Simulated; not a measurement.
# V_O in SnO2 (P4_2/mnm), charge −1, part 2 of 2

One charge state (−1) of a vacancy in SnO2 (P4_2/mnm), run in a cell of 72 host atoms with 1 O taken out.

Plane-wave PAW DFT, r2SCAN; relaxation and single points of a defect supercell at fixed charge in a uniform background.

So far: The structure; Relaxation, r2SCAN.

## (2) Relaxation, r2SCAN (continued)

Level of this step: plane-wave PAW DFT, r2SCAN; relaxation of all atoms of a defect supercell at fixed charge in a uniform background; PAW set soft_1.

Step by step:

```
step  energy less that of the first step (eV)  largest force component (eV/Å)
   1                                   0.0000                          2.8876
   2                                  -1.8985                          0.7212
   3                                  -2.1330                          0.1032
   4                                  -2.1358                          0.0618
   5                                  -2.1368                          0.0358
   6                                  -2.1374                          0.0282
   7                                  -2.1378                          0.0200
```

The atoms that moved most (Å, from the sites as typed, ahead of the random displacement):

```
atom      dx      dy      dz  length
Sn25   0.147  -0.148   0.002   0.209
Sn67  -0.077   0.078  -0.053   0.122
 O27   0.080  -0.080   0.001   0.113
Sn61  -0.069   0.068   0.046   0.107
 O50  -0.018   0.021  -0.062   0.068
 O38  -0.017   0.017   0.056   0.061
 Sn8   0.034  -0.038   0.018   0.054
Sn14   0.037  -0.032  -0.018   0.052
```

The largest force component ends at 0.0200 eV/Å, within the tolerance of 0.02 eV/Å. The energy fell by 2.14 eV, counted from the randomly displaced start.

Neighbours of the ideal centre at the end:

```
atom  distance (Å)
Sn25         1.818
Sn67         1.924
Sn61         1.940
 O44         2.558
 O12         2.845
 O70         2.846
 O29         2.847
 O28         2.847
 O64         2.848
 O18         2.848
 O35         2.849
 O34         2.849
```

## (3) Single point

Defect states can disperse in a cell of this size, so the energy is taken again at a 2×2×2 shifted mesh, on the relaxed structure. This run also reports how far each state near the gap is spread, and the spin density at the nuclei.

The sampling is now a 2×2×2 shifted mesh.

Contents of qm1_M1.point/input.yaml:

```yaml
crystal:
  checkpoint: "../qm1_M1.relax.run"
  host: checkpoint
total_charge: -1
basis:
  ecutwfc: 500
  xc_grid: 2
hamiltonian:
  xc: r2scan
  pseudopotentials: { kind: paw, paw: { folder: soft_1 } }
kpoints:
  mp_grid: { grid: [2, 2, 2], shift: [0.5, 0.5, 0.5] }
magnetization:
  spin_polarized: true
  initial_magnetization: 1
  spin_locking: { lock_magnetization: hard }
scf:
  occupations: { method: fermi_dirac, width: 0.01 }
  max_iter: 60
output:
  forces: true
  eigenvalues: true
  charged_corrections:
    epsilon: [4.6, 4.6, 4.91]
    static_epsilon: [13.48, 13.48, 10.42]
    defect_position: [0.402971, 0.597029, 0.5]
  eigenstates: { localisation: true }
  populations: true
  efg: {}
checkpoint:
  read: "../qm1_M1.relax.run"
  write: "../qm1_M1.point.run"
  compress: false
  write_wavefunctions: false
  write_every: 100000
```

Started as:

```console
$ dft run input.yaml --threads 8 --pin off --max-ram 15073MiB --backend cpu --events-out ev --progress --plain --runs-dir out
```

Numbers of over 12 decimals in the logs are rounded to 6 here.

Log:

```text
[...]
crystal.checkpoint: the structure is that of <dir>, a `relax` run, at its step 7: its result, under r2scan at a charge of -1 e; 71 atoms read, 0 with a starting moment; crystal.structure_sha256 for this input is
Sn: output.efg is read without spin–orbit coupling, which moves field gradients at and beside such atoms by some per cent and up to a factor of two; PAW files take it under magnetization.noncollinear and magnetization.spin_orbit
[...]
Crystal: 71 atoms, lattice volume = 830.875 Å³
Basis set: ecut = 500 eV, 21079 PW (Γ), exchange–correlation on 144×144×144 points (8 copies of the dense FFT grid, shifted against one another)
Bands: 381, of which v1, the nominal top of the filled ones, is band 310 counted from 1 (309 counted from 0)
Symmetry: 1 space group operations
[...]
k-points: 4 of 8 (time reversal used)
[...]
Stability of the state it starts from, as read at its close in the collinear treatment: not read, because the mixer in use, unlike msr1, does not test its closes by its own steps (another_mixer); its run was given moments
Starting moments: Σ|m| = 1 μB on 71 of 71 sites; this step starts from the density that it was given
[...]
SCF iter  10: F=-171646.103813 eV  HF=-171646.103813 eV  |F-HF|=4.77e-9  |Δ(HF+E_count)|=   4.42e-8  Δρ=8.39e-7 (↑8.30e-7 ↓8.39e-7)  dr2=1.51e-8  dr2_τ=1.08e-10  dr2_m=1.80e-10  M=1.000 μB ∫|m|=1.051 μB  ethr=8.81e-12  ⟨swp⟩=4.1  Hψ=7486  notcnv=0
SCF 1 converged in 10 iterations: F = -171646.103813 eV  dr2 = 1.51e-8
[...]
this state was not tested for a lower state beside it, because the mixer in use, unlike msr1, does not test its closes by its own steps (another_mixer; see scf.mixing.algorithm and scf.lower_state_search)
SCF converged after 10 iterations
Magnetization: 1.0000 μB (310.0000 up, 309.0000 down)
Absolute magnetization: 1.0369 μB (∫|ρ↑−ρ↓|, with the PAW one-centre terms)
[...]
Per-site moments (μB) at R_I (Å): [(0.00701254, 0.833347), (0.007502, 0.833132), (0.00748654, 0.833347), [... 68 left out ...]
Free energy (F): -171646.103813 eV
[...]
Internal energy: -171646.103813 eV  (E = F + TS)
E sigma→0 (E₀):  -171646.103813 eV
Fermi energy:    12.995183 (↑ 13.277109, ↓ 11.752371) eV
[...]
--- Forces (eV/Å), atoms counted from 1 ---
  atom   1  Sn     0.00253915     0.00810534     0.00242590
  atom   2  Sn    -0.00097546    -0.00194309     0.00218665
  [... 9 atoms left out ...]
  atom  12  O     -0.01893362    -0.04392715    -0.03838566
  [... 5 atoms left out ...]
  atom  18  O     -0.02306417     0.00689327    -0.00615261
  [... 6 atoms left out ...]
  atom  25  Sn     0.02226540    -0.01526585    -0.00024161
  [... 2 atoms left out ...]
  atom  28  O     -0.07017521    -0.03410845    -0.10020052
  atom  29  O      0.02506574     0.05783740    -0.11923034
  [... 14 atoms left out ...]
  atom  44  O      0.04144137    -0.04302086     0.00443960
  [... 16 atoms left out ...]
  atom  61  Sn     0.01863998     0.00814396     0.04192641
  [... 2 atoms left out ...]
  atom  64  O      0.00292179     0.02571207     0.00432955
  [... 2 atoms left out ...]
  atom  67  Sn     0.00442211    -0.03394482    -0.03587600
  [... 2 atoms left out ...]
  atom  70  O      0.04397657     0.01882494     0.03840148
  [... 1 atom left out ...]
  max |Σ_I F_I| component: 1.32e-3 eV/Å
--- PAW observables at the nuclei: V_zz in 10²¹ V/m², potentials from the cell's mean, atoms counted from 1 ---
  [... 22 lines on atoms farther from the defect left out ...]
  atom  12  O  V_zz =    -9.871423   η = 0.2171   by run symmetry: allowed
            electrostatic potential = -627.813554 V   contact ρ = 2155.759533 e/Å³   contact ρ_s (e/Å³): all electrons +0.392644, valence +0.393650
  [... 10 lines on atoms farther from the defect left out ...]
  atom  18  O  V_zz =    -9.847657   η = 0.2039   by run symmetry: allowed
[...]
atom  25  Sn V_zz =    -6.111266   η = 0.5933   by run symmetry: allowed
[...]
atom  28  O  V_zz =    -9.714937   η = 0.1033   by run symmetry: allowed
[...]
atom  29  O  V_zz =    -9.717609   η = 0.1014   by run symmetry: allowed
[...]
atom  44  O  V_zz =   -10.263600   η = 0.3086   by run symmetry: allowed
[...]
atom  61  Sn V_zz =    +7.181024   η = 0.0068   by run symmetry: allowed
[...]
atom  64  O  V_zz =    -9.854809   η = 0.2089   by run symmetry: allowed
[...]
atom  67  Sn V_zz =    +6.752464   η = 0.0034   by run symmetry: allowed
[...]
atom  70  O  V_zz =    -9.867336   η = 0.2129   by run symmetry: allowed
[...]
F Makov-Payne    = n/a  (the rows are of the electrons' constant alone; dft place-levels tells what screens the charge)
[...]
--- Band table (eV; the first three rows and the last of 8) ---
[...]
[... further k-points left out ...]
--- Löwdin populations: 71 sites ---
  site symbol       q [e]    m [muB]
     0     Sn     12.1469     0.0234
     1     Sn     12.1512     0.0258
  [... 9 atoms left out ...]
    11      O      6.8755     0.0107
  [... 5 atoms left out ...]
    17      O      6.8757     0.0108
  [... 6 atoms left out ...]
    24     Sn     12.5119     0.0570
  [... 2 atoms left out ...]
    27      O      6.8733     0.0127
    28      O      6.8734     0.0127
  [... 14 atoms left out ...]
    43      O      6.8743     0.0143
  [... 16 atoms left out ...]
    60     Sn     12.4340     0.0461
  [... 2 atoms left out ...]
    63      O      6.8757     0.0106
  [... 2 atoms left out ...]
    66     Sn     12.4450     0.0464
  [... 2 atoms left out ...]
    69      O      6.8756     0.0109
  [... 1 atom left out ...]
  spilling = 0.005193 (of n_electrons = 619.000000)
```

Run time: 3.6 min. Hardware: 8 threads of Arm Neoverse V2, shared host; peak memory 13 GiB; 26 min of CPU time.

Under r2SCAN at a 2×2×2 shifted mesh the largest force component on this structure is 0.12 eV/Å, so it isn't at rest in these settings.

From eigenstates.tsv, first k-point; energies on the run's zero. The participation number counts the atoms that a state is spread over, of 71; bands count from 0.

```
spin  band  energy (eV)  occupation  participation  largest share on  share
down   303        8.944        1.00           30.2               O27   0.08
down   304        8.996        1.00           30.8               O51   0.07
down   305        9.035        1.00           34.6               O44   0.06
down   306        9.080        1.00           10.6               O27   0.28
down   307        9.362        1.00           43.0               O27   0.06
down   308       10.535        1.00           13.1              Sn25   0.15
down   309       13.084        0.00           64.5              Sn67   0.03
down   310       13.602        0.00           15.5              Sn25   0.20
down   311       13.752        0.00           14.0              Sn67   0.17
down   312       14.699        0.00           63.6              Sn37   0.03
down   313       14.870        0.00           60.7               Sn2   0.03
  up   304        8.979        1.00           30.9               O51   0.07
  up   305        9.018        1.00           34.5               O44   0.06
  up   306        9.063        1.00           10.5               O27   0.28
  up   307        9.345        1.00           42.8               O27   0.06
  up   308       10.444        1.00           13.3              Sn25   0.15
  up   309       13.028        1.00           63.2              Sn67   0.04
  up   310       13.526        0.00           15.4              Sn25   0.20
  up   311       13.658        0.00           14.1              Sn67   0.17
  up   312       14.650        0.00           63.3              Sn37   0.03
  up   313       14.825        0.00           60.6              Sn60   0.03
  up   314       14.900        0.00           59.7              Sn25   0.04
```

Valence electrons by atom (Löwdin), nearest atoms first, with the excess over far atoms of the same element, which can also hold differences between inequivalent host sites (the log counts sites from 0):

```
atom  distance from the centre (Å)  electrons  excess
Sn25                          1.82     12.512   0.361
Sn67                          1.92     12.445   0.294
Sn61                          1.94     12.434   0.283
 O44                          2.56      6.874  -0.006
 O12                          2.84      6.876  -0.004
 O70                          2.85      6.876  -0.004
 O29                          2.85      6.873  -0.007
 O28                          2.85      6.873  -0.007
```

The atoms' spheres hold 0.56 of the 1 μB, none over 0.02 μB.

Contact couplings A = (2/3) μ0 ge μB gN μN ρs / (2S h), for each element's most abundant magnetic isotope:

```
atom  isotope  distance from the centre (Å)  contact spin density (e/Å³)  A (MHz)
Sn25    119Sn                          1.82                         6.61  -1642.9
Sn61    119Sn                          1.94                         6.33  -1571.7
Sn67    119Sn                          1.92                         6.18  -1534.4
Sn36    119Sn                          5.56                         5.66  -1405.8
Sn48    119Sn                          5.55                         5.65  -1403.1
 Sn2    119Sn                          7.16                         5.64  -1402.0
Sn20    119Sn                          6.13                         5.41  -1344.1
Sn37    119Sn                          6.13                         5.41  -1342.8
 Sn1    119Sn                          4.75                         5.24  -1302.3
Sn66    119Sn                          4.75                         5.17  -1283.3
```

From the caveats of place-levels on the r2SCAN run of this state at a 2×2×2 shifted mesh, each cut to its opening words:

- charge −1 (1 μB): it parts from the run at its places by a charge that spreads by about 3.6 Å along one vector (1.6 Å or more is wide), by its potential at epsilon [4.6, 4.6, [...]
- charge −1 (1 μB): a band-filling correction moves a carrier to the host's band edge, which changes its energy by -1.190 eV
- charge −1 (1 μB): its alignment with the host at atomic sites is doubtful: the mean over the far sites moves by -0.0547 eV from their farther parts to their nearer, more than [...]
- charge −1 (1 μB): its displacements don't fall off away from the defect: farther atoms stand 0.03 Å off the host's places
- charge −1 (1 μB): its moments are held at its close (magnetization.spin_locking), by a field of 0.036 eV a Bohr magneton, and its energy and levels are of the state that this [...]
- charge −1 (1 μB): flagged: stability check not made

## (4) Summary of results

| Property | Result |
| --- | --- |
| charge | −1 |
| total moment | 1.00 μB, locked in the input |
| energy gained in the first finished relaxation of this state as set up | 2.14 eV, from the randomly displaced start |
| largest displacement from the ideal sites | 0.21 Å |
| atoms nearest to the centre | Sn 1.82, Sn 1.92, Sn 1.94, O 2.56, O 2.84, O 2.85, O 2.85, O 2.85, O 2.85, O 2.85, O 2.85, O 2.85 Å |
| states at the filling edge | highest filled above lowest empty |

In words: At charge −1 the cell relaxes by 2.14 eV from its start (a figure that depends in part on that start) in its first finished relaxation; after the last one (r2SCAN) atoms stand up to 0.21 Å from the ideal sites. place-levels (r2SCAN) holds charge −1 at 1 μB, and puts (0/−1) at 2.36 eV (with band filling) above the valence top, with a gap of 2.34 eV. The energy fell by 2.138 eV from the randomly displaced start; against the sites as typed, Sn25 ends farthest off, by 0.21 Å. Against a neutral run at the same places, place-levels reads the difference in charge as wide (3.61 Å where it is widest against the cell, wide from 1.64 Å); the carrier so read can be that of either run. Under r2SCAN at a 2×2×2 shifted mesh, the highest filled level lies above the lowest empty one, over k-points or spin channels, under a smearing of 0.01 eV. Under r2SCAN at a 2×2×2 shifted mesh, the place-levels run that reads this state adds a band-filling term of -1.19 eV, which it does where it finds carriers beyond a band edge of the host. Under r2SCAN the spin or a carrier reads as spread out; as far as it is, those hyperfine couplings shrink as the cell grows and aren't those of a centre alone. Keep in mind: r2SCAN makes the gap too small and tends to spread out bound carriers; spin–orbit coupling, which can matter with heavy atoms, is left out; force components of up to 0.12 eV/Å remain in a run at the final settings.

[Logs are printed without paths, hosts, clocks, repeated set-up lines and the standing remarks that a program may print on its own settings, such as how far it seeks lower states.]

[Hosts, paths, dates, database ids (printed as entryN), source tags and the programs' standing remarks are cut or masked in the printed files.]

[A defect's name tells the site on which it was built; relaxed atoms can leave that site.]

[For some hosts the program warned that the k-mesh of the response run may be too coarse for force constants and the static dielectric constant; such warnings are not shown here.]
